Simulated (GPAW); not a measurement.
Entries from a set of simulations; values are calculated unless marked as measured.

**Cu3N (Pm-3m): G0W0 with GPAW, start to end**

Symmetry: Pm-3m, No. 221, cubic system. The conventional cell has a = 3.807 Å, b = 3.807 Å, c = 3.807 Å, α = 90.00°, β = 90.00°, γ = 90.00°. Nearest to Cu lie 2 N at 1.90 Å. N has 6 Cu at 1.90 Å nearest. Farther neighbours and most contacts between anions are not listed.

```xyz
4
Lattice="3.8070 0.0000 0.0000 0.0000 3.8070 0.0000 0.0000 0.0000 3.8070" Properties=species:S:1:pos:R:3 pbc="T T T"
Cu    1.9035    0.0000    0.0000
Cu    0.0000    1.9035    0.0000
Cu    0.0000    0.0000    1.9035
N     0.0000    0.0000    0.0000
```

| Quantity | Value |
| --- | --- |
| method | DFT, PBE, plane waves, PAW (and 1 further level or step) |
| program | GPAW 26.7.0 |
| settings of one run | cutoff 600 eV, GPAW PAW setups 1.2.1 data release, 4×4×4 k-mesh, nbands 830 |
| cost | 4 runs, 9.1 min in all on 4 MPI ranks of Intel Xeon Platinum 8559C (Emerald Rapids), shared host (the runs of this entry) |
| notes | The database entry behind the starting cell differs from later determinations by our own check (0.1 to 0.3 % short, probably kX units). The cell and positions come from the Crystallography Open Database and are kept as given unless a step says otherwise. Limits: no spin polarisation. Bands and cutoff are finite, so the gap is not at the basis limit. The miss can reach some tenths of an eV and take either sign; the mesh is an error of its own. The 4×4×4 mesh is coarse for this cell, which bears on the long-range parts of exchange and screening. |
| PBE gap | 0.17 eV, indirect |
| G0W0 gap on the mesh | 0.10 eV |
| GW settings | 4×4×4 mesh, 381 bands, screening to 210 eV, Godby-Needs plasmon pole |
| known limits | not at the basis limit; d shell near the gap, gap tends to lie low; coarse k mesh |

G0W0 moves the gap on the mesh from 0.17 eV to 0.10 eV (−0.07 eV), with Z of 0.72 and 0.78 at the edges. The dearest step here is «screening and self-energy».

[Paths, hosts, dates, memory and timing lines, banners, echoed tables and standing remarks are left out of the program output.]

[Logs are printed without paths, hosts, clocks, repeated set-up lines and the standing remarks that a program may print on its own settings, such as how far it seeks lower states.]

[Runs of the session that timed out or met a known fault of the program may be left out.]

[Hosts, paths, dates, database ids (printed as entryN), source tags and the programs' standing remarks are cut or masked in the printed files.]
